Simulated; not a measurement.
# HfGeS3 (model structure): what the settings do to the optical spectrum, part 2 of 2

Settings are changed, step by step, from a base run on HfGeS3 (model structure). The structure is a model built here, which may or may not match a known phase. It was built so: All O replaced by S and Pb replaced by Ge in the Pm-3m structure of HfPbO3.

DFT, PBE, plane-wave PAW, default files, scalar-relativistic, independent-particle optical response without local fields.

So far. Step 4 (Spin-orbit coupling): The conductivity's main peak above 1 eV stays at 2.33 eV and the Drude plasma energy along the first axis stays at 1.64 eV, at 8.5 times the base run's time. Step 5 (Functional r2SCAN): The conductivity's main peak above 1 eV goes from 2.33 to 2.51 eV, the Drude plasma energy along the first axis goes from 1.64 to 1.35 eV and the centre of weight of the strongest loss peak goes from 19.0 to 19.7 eV, at 1.7 times the base run's time.

### 6. Line width, 0.3 eV

The broadening is typed; it stands in for lifetimes and for the finite mesh, and it sets peak heights.

This step: DFT, PBE, plane-wave PAW, default files, scalar-relativistic, independent-particle optical response without local fields.

input.yaml reads:

```yaml
crystal:
  lattice:
    - [4.9313592116, 0.0, 0.0]
    - [0.0, 4.9313592116, 0.0]
    - [0.0, 0.0, 4.9313592116]
  atoms:
    - { symbol: Hf, position: [0.5, 0.5, 0.5] }
    - { symbol: Ge, position: [0.0, 0.0, 0.0] }
    - { symbol: S, position: [0.5, 0.5, 0.0] }
    - { symbol: S, position: [0.5, 0.0, 0.5] }
    - { symbol: S, position: [0.0, 0.5, 0.5] }
kpoints:
  mp_grid: { grid: [6, 6, 6] }
scf:
  occupations: { method: fermi_dirac, width: 0.1 }
hamiltonian:
  xc: pbe
  pseudopotentials: { kind: paw }
output:
  optics:
    e_range: [0, 40]
    de: 0.05
    sigma: 0.3
    drude_damping: 0.1
    nscf_kmesh: { grid: [7, 7, 7] }
    bands: auto
```

On the command line:

```bash
dft run input.yaml --threads 2 --pin off --max-ram 5120MiB --backend cpu --events-out ev --progress --plain --runs-dir out
```

Numbers of over 12 decimals in the logs are rounded to 6 here.

What it wrote:

```text
[...]
Crystal: 5 atoms, lattice volume = 119.922 Å³
Basis set: ecut = 420 eV, 2325 PW (Γ)
Bands: 35, of which v1, the nominal top of the filled ones, is band 29 counted from 1 (28 counted from 0)
[...]
k-points: 20 of 216
[...]
SCF 1 converged in 13 iterations: F = -22724.946103 eV  dr2 = 7.05e-13
[...]
SCF converged after 13 iterations
Free energy (F): -22724.946103 eV
[...]
Fermi energy:    7.706227 eV
[...]
(head of the table of spectra)
# intraband_term = drude
# n_periodic_directions = 3
[...]
# eps1_interband_at_0_completed(xx yy zz) = 23.063942 23.063942 23.063942
# k_sum = mesh_cells
# eps2_relative_error = 0.0007
# drude_weight_relative_error = 0.0013
# eps1_interband_at_0_relative_error = 0.0037
# f_sum_interband_n_eff(xx yy zz) = 34.344178 34.344178 34.344178
# f_sum_interband_n_eff_momentum_only(xx yy zz) = 36.240260 36.240260 36.240260
# fermi_ev = 7.706254
# fermi_mp_grid = 7 7 7
# fermi_mp_shift = 0 0 0
# occupation_method = fermi_dirac
# smearing_width_ev = 1e-1
# drude_damping_ev = 1e-1
[...]
# drude_plasma_energy_ev(xx yy zz) = 1.638824 1.638824 1.638824
# f_sum_intraband_n_eff(xx yy zz) = 0.233588 0.233588 0.233588
# f_sum_n_eff(xx yy zz) = 34.577766 34.577766 34.577766 of n_electrons = 58.000000
```

It took 1.8 min on 2 threads of Arm Neoverse V2, shared host; peak memory 1.2 GiB.

Numbers from this step:

| Property | Result |
| --- | --- |
| main peak of the optical conductivity above 1 eV, first axis | 2.217 eV |
| centre of weight of the strongest loss peak in the window | 19.01 eV |
| Drude plasma energy, first axis | 1.639 eV |
| bands summed | 138 |
| spectra valid up to | 43.79 eV |
| program's estimate of the k-sum error in Im epsilon | 0.07 % |
| electrons in the f-sum | 34.58 |

The runs together. Im ε against photon energy; read off at these points:

```tsv
photon energy (eV)	base run	line width, 0.3 eV
1.0	9.50	10.2
1.4	21.9	19.0
2.0	22.9	21.6
3.0	10.4	10.5
4.0	9.36	8.95
5.0	4.57	4.90
6.0	2.84	2.92
7.0	4.04	4.00
7.2	4.37	4.10
8.0	3.52	3.65
9.0	3.17	3.42
10.0	2.91	2.89
11.0	1.96	1.95
12.0	1.51	1.53
13.0	1.70	1.73
14.0	1.59	1.64
15.0	1.26	1.23
16.0	0.897	0.921
17.0	0.443	0.458
18.0	0.355	0.349
19.0	0.230	0.244
20.0	0.201	0.197
21.0	0.186	0.179
22.0	0.129	0.128
23.0	0.123	0.117
24.0	0.0933	0.0946
25.0	0.0846	0.0856
26.0	0.0538	0.0562
27.0	0.190	0.157
28.0	0.293	0.224
29.0	0.0384	0.0395
30.0	0.0426	0.0414
31.0	0.0355	0.0411
32.0	0.319	0.305
33.0	0.265	0.266
34.0	0.477	0.517
35.0	0.600	0.641
36.0	0.192	0.200
37.0	0.147	0.149
38.0	0.123	0.121
39.0	0.123	0.127
40.0	0.152	0.143
```

The conductivity's main peak above 1 eV goes from 2.33 to 2.22 eV, the Drude plasma energy along the first axis stays at 1.64 eV and the centre of weight of the strongest loss peak stays at 19.0 eV, at about the same cost.

### 7. Bands for a narrow window

Against step 3, at the same geometry, the band count changes.

How many empty bands does the window need?

Changes to input.yaml since step 6:

```diff
@@ -22,5 +22,5 @@
     de: 0.05
-    sigma: 0.3
+    sigma: 0.1
     drude_damping: 0.1
     nscf_kmesh: { grid: [7, 7, 7] }
-    bands: auto
+    bands: { spectra_wanted_up_to: 10 }
```

What it wrote:

```text
[...]
Crystal: 5 atoms, lattice volume = 119.922 Å³
Basis set: ecut = 420 eV, 2325 PW (Γ)
Bands: 35, of which v1, the nominal top of the filled ones, is band 29 counted from 1 (28 counted from 0)
[...]
k-points: 20 of 216
[...]
SCF 1 converged in 13 iterations: F = -22724.946103 eV  dr2 = 7.05e-13
[...]
SCF converged after 13 iterations
Free energy (F): -22724.946103 eV
[...]
Fermi energy:    7.706227 eV
[...]
(head of the table of spectra)
# intraband_term = drude
# n_periodic_directions = 3
[...]
# eps1_interband_at_0_completed(xx yy zz) = 27.428747 27.428747 27.428747
# k_sum = mesh_cells
# eps2_relative_error = 0.0036
# drude_weight_relative_error = 0.0013
# eps1_interband_at_0_relative_error = 0.0037
# f_sum_interband_n_eff(xx yy zz) = 30.206888 30.206888 30.206888
# f_sum_interband_n_eff_momentum_only(xx yy zz) = 33.610835 33.610835 33.610835
# fermi_ev = 7.706265
# fermi_mp_grid = 7 7 7
# fermi_mp_shift = 0 0 0
# occupation_method = fermi_dirac
# smearing_width_ev = 1e-1
# drude_damping_ev = 1e-1
[...]
# drude_plasma_energy_ev(xx yy zz) = 1.638765 1.638765 1.638765
# f_sum_intraband_n_eff(xx yy zz) = 0.233571 0.233571 0.233571
# f_sum_n_eff(xx yy zz) = 30.440459 30.440459 30.440459 of n_electrons = 58.000000
```

It took 63 s on 2 threads; peak memory 1.1 GiB; 2.1 min of CPU time.

This step gave:

| Item | Value |
| --- | --- |
| main peak of the optical conductivity above 1 eV, first axis | 2.328 eV |
| bands summed | 65 |
| spectra valid up to | 16.94 eV |
| program's estimate of the k-sum error in Im epsilon | 0.36 % |
| electrons in the f-sum | 30.44 |

The runs together. Table of Im ε by photon energy; read off at these points:

```tsv
photon energy (eV)	base run	bands for a narrow window
1.0	9.50	9.50
1.4	21.9	21.9
2.0	22.9	22.9
3.0	10.4	10.4
4.0	9.36	9.36
5.0	4.57	4.57
6.0	2.84	2.84
7.0	4.04	4.04
7.2	4.37	4.37
8.0	3.52	3.52
9.0	3.17	3.17
10.0	2.91	2.91
11.0	1.96	-
12.0	1.51	-
13.0	1.70	-
14.0	1.59	-
15.0	1.26	-
16.0	0.897	-
17.0	0.443	-
18.0	0.355	-
19.0	0.230	-
20.0	0.201	-
21.0	0.186	-
22.0	0.129	-
23.0	0.123	-
24.0	0.0933	-
25.0	0.0846	-
26.0	0.0538	-
27.0	0.190	-
28.0	0.293	-
29.0	0.0384	-
30.0	0.0426	-
31.0	0.0355	-
32.0	0.319	-
33.0	0.265	-
34.0	0.477	-
35.0	0.600	-
36.0	0.192	-
37.0	0.147	-
38.0	0.123	-
39.0	0.123	-
40.0	0.152	-
```

The conductivity's main peak above 1 eV stays at 2.33 eV and the Drude plasma energy along the first axis stays at 1.64 eV, in 56 % of the base run's time.

### 8. Runs side by side

Times are for 2 threads of Arm Neoverse V2, shared host. The series side by side:

```tsv
no.	run	Drude plasma energy, first axis (eV)	main peak of the optical conductivity above 1 eV, first axis (eV)	time	memory (GiB)
1	spectrum	1.639	2.328	1.9 min	1.3
2	spin-orbit coupling	1.639	2.332	16 min	2.5
3	functional r2SCAN	1.354	2.512	3.2 min	1.5
4	line width, 0.3 eV	1.639	2.217	1.8 min	1.2
5	bands for a narrow window	1.639	2.328	63 s	1.1
```

### 9. Results

```json
{"main peak of the optical conductivity above 1 eV, first axis": "2.33 eV", "Drude plasma energy, first axis": "1.64 eV", "centre of weight of the strongest loss peak in the window, first axis": "19.0 eV"}
```

**Reading.** The Drude plasma energy along the first axis moves most in “functional r2SCAN” (-17 %). It changes by under 1 % in “spin-orbit coupling”, “bands for a narrow window” and “line width, 0.3 eV”. Along x the bare Drude plasma energy is 1.6 eV; Re ε first rises through zero at 0.35 eV, far lower, because interband transitions screen the carriers. Im ε is 7.8 there, so the loss peak at that energy is weak. Across the runs of step 8 the Drude plasma energy, first axis runs from 1.35 eV (functional r2SCAN) to 1.64 eV (line width, 0.3 eV), while the wall time spans a factor of 15. In the base run ε includes the program's bounded estimate of what the bands above those summed add. The carriers' damping of 0.1 eV is typed, not computed; at 0.8 eV the carriers give 12 % of Im ε along the first axis; the rest comes from the sum over bands, which at low energy also holds close bands and the noise of the mesh. The run has no spin polarisation; magnetic order or correlation, untested here, could change the spectrum. Spin-orbit coupling is left out of the base run although heavy atoms are present. The Fermi-Dirac width of 0.1 eV acts as an electron temperature of 1200 K in the carriers' term.

[Logs are printed without paths, hosts, clocks, repeated set-up lines and the standing remarks that a program may print on its own settings, such as how far it seeks lower states.]

[Hosts, paths, dates, database ids (printed as entryN), source tags and the programs' standing remarks are cut or masked in the printed files.]
